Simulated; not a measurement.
# TlCl (Pm-3m): from the cell to its phonons

Aim: the phonons of TlCl (Pm-3m) at a cell relaxed beforehand at this level. After the zone centre comes a 4×4×4 q mesh on a 12×12×12 k mesh.

Main program and level: unnamed code; DFT LDA, scalar-relativistic, plane waves, PAW; PAW set soft_1.

The database entry behind the starting cell differs from later determinations by our own check (0.1 to 0.3 % short, probably kX units), so it need not match the best structure at ambient conditions.

## Step 1: The structure

The structure is cubic, space group Pm-3m (No. 221). The conventional cell has a = 3.694 Å, b = 3.694 Å, c = 3.694 Å, α = 90.00°, β = 90.00°, γ = 90.00°. Nearest to Tl lie 8 Cl at 3.20 Å. Nearest to Cl lie 8 Tl at 3.20 Å. Farther neighbours and most contacts between anions are not listed.

## Step 2: Modes at Γ

The cell comes from relaxations at this level that are not shown. The zone centre comes first: it holds the modes that light can see, as far as symmetry allows. The response to a homogeneous field gives the Born charges and the dielectric tensor.

Contents of input.yaml:

```yaml
crystal:
  lattice:
    - [3.6939285302, 0.0, 0.0]
    - [0.0, 3.6939285302, 0.0]
    - [0.0, 0.0, 3.6939285302]
  atoms:
    - { symbol: Tl, position: [0.0, 0.0, 0.0] }
    - { symbol: Cl, position: [0.5, 0.5, 0.5] }
kpoints:
  mp_grid: { grid: [12, 12, 12] }
hamiltonian:
  xc: lda
  pseudopotentials: { kind: paw, paw: { folder: soft_1 }, xc_functional: pbe }
scf:
  occupations: { method: fixed }
output:
  eigenvalues: true
phonons:
  method: dfpt
  dielectric: true
  rigid_motions: translations
```

Started as:

```sh
$ dft run input.yaml --threads 4 --pin off --max-ram 10240MiB --backend cpu --events-out ev --progress --plain --runs-dir out
```

Numbers of over 12 decimals in the logs are rounded to 6 here.

Output:

```text
Engine: dft, aarch64-unknown-linux-gnu
Pseudopotentials: kind: paw
Pseudopotential: Tl, paw, valence charge 13, recommended cutoff 420 eV (normal), soft_1/Tl.paw
Pseudopotential: Cl, paw, valence charge 7, recommended cutoff 420 eV (normal), soft_1/Cl.paw
Functional definition: SPW92
  exchange = slater_x
  correlation = pw_c
Crystal: 2 atoms, lattice volume = 50.404 Å³
Basis set: ecut = 420 eV, 1021 PW (Γ), exchange–correlation on 50×50×50 points (8 copies of the dense FFT grid, shifted against one another)
Bands: 14, of which v1, the nominal top of the filled ones, is band 10 counted from 1 (9 counted from 0)
Symmetry: 48 space group operations
k-points: 196 of 1728 (irreducible under 8 space group operations, time reversal used)
Non-local potential: Tl, projectors of the file, l = 0: 2, l = 1: 2, l = 2: 2, l = 3: 1
Non-local potential: Cl, projectors of the file, l = 0: 2, l = 1: 2, l = 2: 1
PAW form: soft (Blöchl's): semilocal exchange-correlation on the pseudo side does not see the compensation charge
PAW frozen core: Tl, regenerated for the run's functional, and the local potential with it (the file was generated under x = pbe(κ = 0.804, μ = 0.219515), c = pbe(β = 0.066725))
PAW frozen core: Cl, regenerated for the run's functional, and the local potential with it (the file was generated under x = pbe(κ = 0.804, μ = 0.219515), c = pbe(β = 0.066725))
PAW one-centre angular grid: Tl, 590 points (default); XC on 64 Gauss nodes
PAW one-centre angular grid: Cl, 110 points (default); XC on 64 Gauss nodes
Initial density: superposition of atomic densities (chi_scale 0.1, normalization cell, long waves kept (reshape's long-wave potential 0.00 eV rms))
Initial wavefunctions: pseudopotential atomic-orbital guess
Functional: x = slater, c = lda
SCF iter   1: F=—  HF=-12194.737916 eV  |F-HF|=—  |Δ(HF+E_count)|=         —  Δρ=4.48e-2  dr2=1.97e0  ethr=3.10e-3  ⟨swp⟩=4.2  Hψ=13204  notcnv=0  defer=300
preconditioner: auto → none  [insulator: Δε(μ)=0.875 eV  Ē_g=14.105 eV  n_scr=6 (ndim 8)  ℏωp=23.4 eV  f_vac=0.000  ε∞_Penn≈3.7]
SCF iter   2: F=—  HF=-12194.165150 eV  |F-HF|=—  |Δ(HF+E_count)|=   5.73e-1  Δρ=1.95e-2  dr2=2.91e-1  ethr=3.10e-3  ⟨swp⟩=3.0  Hψ=7344  notcnv=0  defer=324
SCF iter   3: F=—  HF=-12194.064977 eV  |F-HF|=—  |Δ(HF+E_count)|=   1.00e-1  Δρ=4.40e-3  dr2=6.38e-3  ethr=1.45e-3  ⟨swp⟩=2.2  Hψ=5353  notcnv=0  defer=389
SCF iter   4: F=—  HF=-12194.063632 eV  |F-HF|=—  |Δ(HF+E_count)|=   1.35e-3  Δρ=9.29e-4  dr2=3.73e-4  ethr=3.19e-5  ⟨swp⟩=2.1  Hψ=5170  notcnv=0  defer=382
SCF iter   5: F=—  HF=-12194.063584 eV  |F-HF|=—  |Δ(HF+E_count)|=   4.76e-5  Δρ=5.51e-5  dr2=2.13e-6  ethr=1.86e-6  ⟨swp⟩=2.5  Hψ=4679  notcnv=0  defer=382
SCF iter   6: F=—  HF=-12194.063582 eV  |F-HF|=—  |Δ(HF+E_count)|=   2.48e-6  Δρ=1.60e-5  dr2=1.47e-7  ethr=1.06e-8  ⟨swp⟩=2.0  Hψ=4698  notcnv=0  defer=151
SCF iter   7: F=—  HF=-12194.063582 eV  |F-HF|=—  |Δ(HF+E_count)|=   3.20e-8  Δρ=1.73e-6  dr2=2.51e-9  ethr=7.36e-10  ⟨swp⟩=2.7  Hψ=4410  notcnv=0  defer=146
SCF iter   8: F=-12194.063582 eV  HF=-12194.063582 eV  |F-HF|=2.18e-11  |Δ(HF+E_count)|=  7.11e-10  Δρ=1.75e-7  dr2=2.64e-11  ethr=1.00e-12  ⟨swp⟩=9.7  Hψ=20082  notcnv=0
SCF 1 converged in 8 iterations: F = -12194.063582 eV  dr2 = 2.64e-11
  greatest PAW one-centre occupation: 0.967 electrons in one spin orbital (limit 2), on the Tl atom at site 0 (counted from 0), in its partial waves of l = 2
DFPT response loops at Γ: preconditioner auto → none (the input reference at scf.mixing.eps_inf says where Resta's filter doesn't serve); β = 0.50; Broyden in place of MSR1
── the response to a field inside a basis, on 12×12×12 k-points: an SCF that follows is theirs, and a resumed run solves both again ──
Bands: 11, of which v1, the nominal top of the filled ones, is band 10 counted from 1 (9 counted from 0)
k-points: 56 of 1728
Initial density: handed on by an earlier stage of this run
Initial wavefunctions: pseudopotential atomic-orbital guess (no wavefunctions were taken with the density)
Eigensolver: Dense (56 Hₖ)
SCF iter   1: F=—  HF=-12194.062319 eV  |F-HF|=—  |Δ(HF+E_count)|=         —  Δρ=7.49e-5  dr2=3.88e-7  ethr=1.00e-1
preconditioner: auto → none  [insulator: Δε(μ)=1.995 eV  Ē_g=11.140 eV  n_scr=6 (ndim 8)  ℏωp=23.4 eV  f_vac=0.000  ε∞_Penn≈5.4]
SCF iter   2: F=-12194.062319 eV  HF=-12194.062319 eV  |F-HF|=9.80e-8  |Δ(HF+E_count)|=   2.84e-7  Δρ=3.67e-5  dr2=9.44e-8  ethr=1.94e-9
SCF 1 converged in 2 iterations: F = -12194.062319 eV  dr2 = 9.44e-8
DFPT response loops at Γ: mixed as the last ones told, above
WARN: field response: ε∞ stands inside a basis, on 12×12×12 points; the force constants stand on the 12×12×12 k-mesh, whose period is 12.96 times the interband length at k = (0.0000, 0.0000, -0.5000), direct gap 1.576 eV, under 14: take them and everything formed from them as unconverged, and compare with a denser kpoints.mp_grid
SCF converged after 8 iterations
Free energy (F): -12194.063582 eV
Harris-Foulkes:  -12194.063582 eV  (|F-HF|=2.18e-11)
Internal energy: -12194.063582 eV  (E = F + TS)
E sigma→0 (E₀):  -12194.063582 eV
Fermi energy:    6.626473 eV
--- Per-component energies (eV) ---
  E_band       = -17.537374
  E_kinetic    = 418.524257
  E_local      = -1040.263526  (includes V_loc(G=0)·N_el)
  E_nonlocal   = 352.749648
  E_hartree    = 368.414691
  E_xc         = -292.160648
  E_vxc        = -241.526996  (∫ρ·V_xc dr)
  E_paw        = -10511.325697  (= ΣΔE_a)
  E_vpaw       = -243.850234  (= ΣTr[D̂ρ^β])
  E_aug_tail   = 0.000076  (compensation charges beyond the density's cutoff)
  E_ewald      = -1490.051435
  E_core_change = 0.049051  (= ΣΔE_core)
  E_smearing   = -0.000000  (= −TS)
  E_closure    = 0.000000  (closes the sum)
  Σ components = -12194.063582   (vs F -12194.063582, Δ=0.00e0)
--- Band table (eV; the first three rows and the last of 196) ---
  k-point 0: bands = [... 6 lower, 1.6229, 4.5529, 4.5529, 4.5529, 13.9076, 13.9076, 14.7033, 14.7033]
  k-point 1: bands = [... 6 lower, 1.5144, 4.5886, 4.5886, 4.6408, 13.3297, 13.9447, 14.5785, 14.5785]
  k-point 2: bands = [... 6 lower, 1.2383, 4.6882, 4.6882, 4.8848, 12.2031, 14.0519, 14.2436, 14.2436]
  k-point 195: bands = [... 6 lower, 4.0354, 4.0354, 4.0354, 4.4196, 8.4819, 8.4819, 8.4819, 19.8554]
--- Phonons (Γ-DFPT): 2 representative perturbations + reference, on 196 of 1728 k-points (Σ response iterations 6) ---
  k mesh reduced under 8 symmetry operations, with k and −k counted as one. Each operation leaves every solved perturbation unchanged. A smaller set is not considered because the run solves the response to a homogeneous field
  ASR residual: 3.186e-5 → 0.000e0 eV/Å²; symmetrization residual: 9.174e-7 eV/Å²
  ASR residual per site (eV/Å²): 3.19e-5 9.45e-6
  Γ frequencies (cm⁻¹): 0.00 0.00 0.00 64.13 64.13 64.13
  ε∞ (high-frequency dielectric tensor):
        6.329619     0.000000     0.000000
        0.000000     6.329619    -0.000000
        0.000000    -0.000000     6.329619
  ε⁰ (static dielectric tensor: ions relaxed, cell fixed):
       43.407667     0.000000     0.000000
        0.000000    43.407667    -0.000000
        0.000000    -0.000000    43.407667
  ε⁰ − ε∞ (ionic part):
       37.078048     0.000000     0.000000
        0.000000    37.078048     0.000000
        0.000000     0.000000    37.078048
  softest optical mode at Γ: 64.13 cm⁻¹; the repairs (sum rule, projections) moved no ω² at Γ by more than (0.34 cm⁻¹)²
  Born effective charges Z* (e; rows j = field, columns β = displacement):
    site 0:
         2.17221    0.00000    0.00000
         0.00000    2.17221   -0.00000
         0.00000    0.00000    2.17221
    site 1:
        -2.17221   -0.00000    0.00000
        -0.00000   -2.17221    0.00000
         0.00000   -0.00000   -2.17221
  Z* charge neutrality: 1.981e-3 e pre-enforcement
  solved inside a basis spanned on kpoints, on 12×12×12 k-points, its susceptibility summed on 16×16×16: ε∞ is read to err by 2.2e-2, Z* by 1.5e-2 e (field_mesh: kpoints solves on kpoints); Z* is corrected for what the basis lacks
  optical modes at Γ without the LO–TO term, one row a degenerate level:
      ω (cm⁻¹)  modes    IR ((D/Å)²/amu)
         64.13      3            10.8103
  optical modes at Γ + LO–TO along q̂ = [1.0000, 0.0000, 0.0000]:
      ω (cm⁻¹)  modes    IR ((D/Å)²/amu)
         64.13      2             7.2069
        167.93      1             3.6034
  optical modes at Γ + LO–TO along q̂ = [0.0000, 1.0000, 0.0000]:
      ω (cm⁻¹)  modes    IR ((D/Å)²/amu)
         64.13      2             7.2069
        167.93      1             3.6034
  optical modes at Γ + LO–TO along q̂ = [0.0000, 0.0000, 1.0000]:
      ω (cm⁻¹)  modes    IR ((D/Å)²/amu)
         64.13      2             7.2069
        167.93      1             3.6034
```

Wall time 17 s (4 threads of Arm Neoverse V2, shared host); peak memory 0.66 GiB; 63 s of CPU time.

This step gave:

```yaml
gap_on_the_k_mesh: 1.576 eV
volume_per_atom: 25.20 Å³
sum_rule_residual_before_enforcement: 3.19e-5 eV/Å²
miss_of_the_charge_sum_rule: 0.001981 e
estimated_error_of_the_dielectric_tensor: 0.02165
estimated_error_of_the_born_charges: 0.01515 e
point_group: m-3m
highest_optical_mode_at_the_zone_centre_no_lo_to_term: 64.13 cm⁻¹
lowest_optical_zone_centre_mode: 64.13 cm⁻¹
mean_high_frequency_dielectric_constant: 6.330
largest_born_charge_third_of_the_trace: 2.172 e
mean_static_dielectric_constant: 43.41
top_of_the_zone_centre_spectrum_with_the_field: 167.9 cm⁻¹
```

Without the LO-TO term. Patterns of degenerate modes are one choice out of their space. Modes at Γ, with each element's share of the kinetic energy:

| mode | frequency (cm⁻¹) | symmetry | Tl % | Cl % |
| --- | --- | --- | --- | --- |
| 1 | 0.0 | acoustic | 85 | 15 |
| 2 | 0.0 | acoustic | 85 | 15 |
| 3 | 0.0 | acoustic | 85 | 15 |
| 4 | 64.1 | T1u | 15 | 85 |
| 5 | 64.1 | T1u | 15 | 85 |
| 6 | 64.1 | T1u | 15 | 85 |

Displacements in mode 5 (64.1 cm⁻¹), the largest set to 1:
```
Tl1  0.00  0.04 -0.17
Cl2  0.00 -0.25  1.00
```

Optical modes at the zone centre, without and with the macroscopic field of the longitudinal modes; each column is sorted by frequency, so a row need not hold one and the same mode. Modes with and without the field, by row:

| rank among optical modes | no field (cm⁻¹) | q along (1, 0, 0) (cm⁻¹) |
| --- | --- | --- |
| 1 | 64.1 | 64.1 |
| 2 | 64.1 | 64.1 |
| 3 | 64.1 | 167.9 |

Born charge (rows field, columns displacement) (e), principal values of the symmetric part by kind of site:

| atom | atoms with these values | low | middle | high | mean |
| --- | --- | --- | --- | --- | --- |
| Tl1 | 1 | 2.17 | 2.17 | 2.17 | 2.17 |
| Cl2 | 1 | -2.17 | -2.17 | -2.17 | -2.17 |

In full for Tl1:

```
2.17 0.00 0.00
0.00 2.17 0.00
0.00 0.00 2.17
```

High-frequency dielectric tensor:

```
6.33 0.00 0.00
0.00 6.33 0.00
0.00 0.00 6.33
```

Static dielectric tensor (ions relaxed, fixed cell):

```
43.41  0.00  0.00
 0.00 43.41  0.00
 0.00  0.00 43.41
```

Transverse modes. Infrared lines, with heights relative to the strongest:

| position (cm⁻¹) | label | relative intensity |
| --- | --- | --- |
| 64 | T1u | 100 |

Before it was imposed, the acoustic sum rule was missed by 3.2e-5 eV/Å² and the charge sum rule by 0.0020 e. Small misses are needed for a sound result but don't prove that mesh and cutoff are converged. The lowest optical mode is real, 64.1 cm⁻¹.

The log warns of the k mesh: “the force constants stand on the 12×12×12 k-mesh, whose period is 12.96 times the interband length at k = (0.0000, 0.0000, -0.5000), direct gap 1.576 eV, under 14: take them and everything formed from them as unconverged”.

[end of part 1 of 2]

[Logs are printed without paths, hosts, clocks, repeated set-up lines and the standing remarks that a program may print on its own settings, such as how far it seeks lower states.]

[Hosts, paths, dates, database ids (printed as entryN), source tags and the programs' standing remarks are cut or masked in the printed files.]
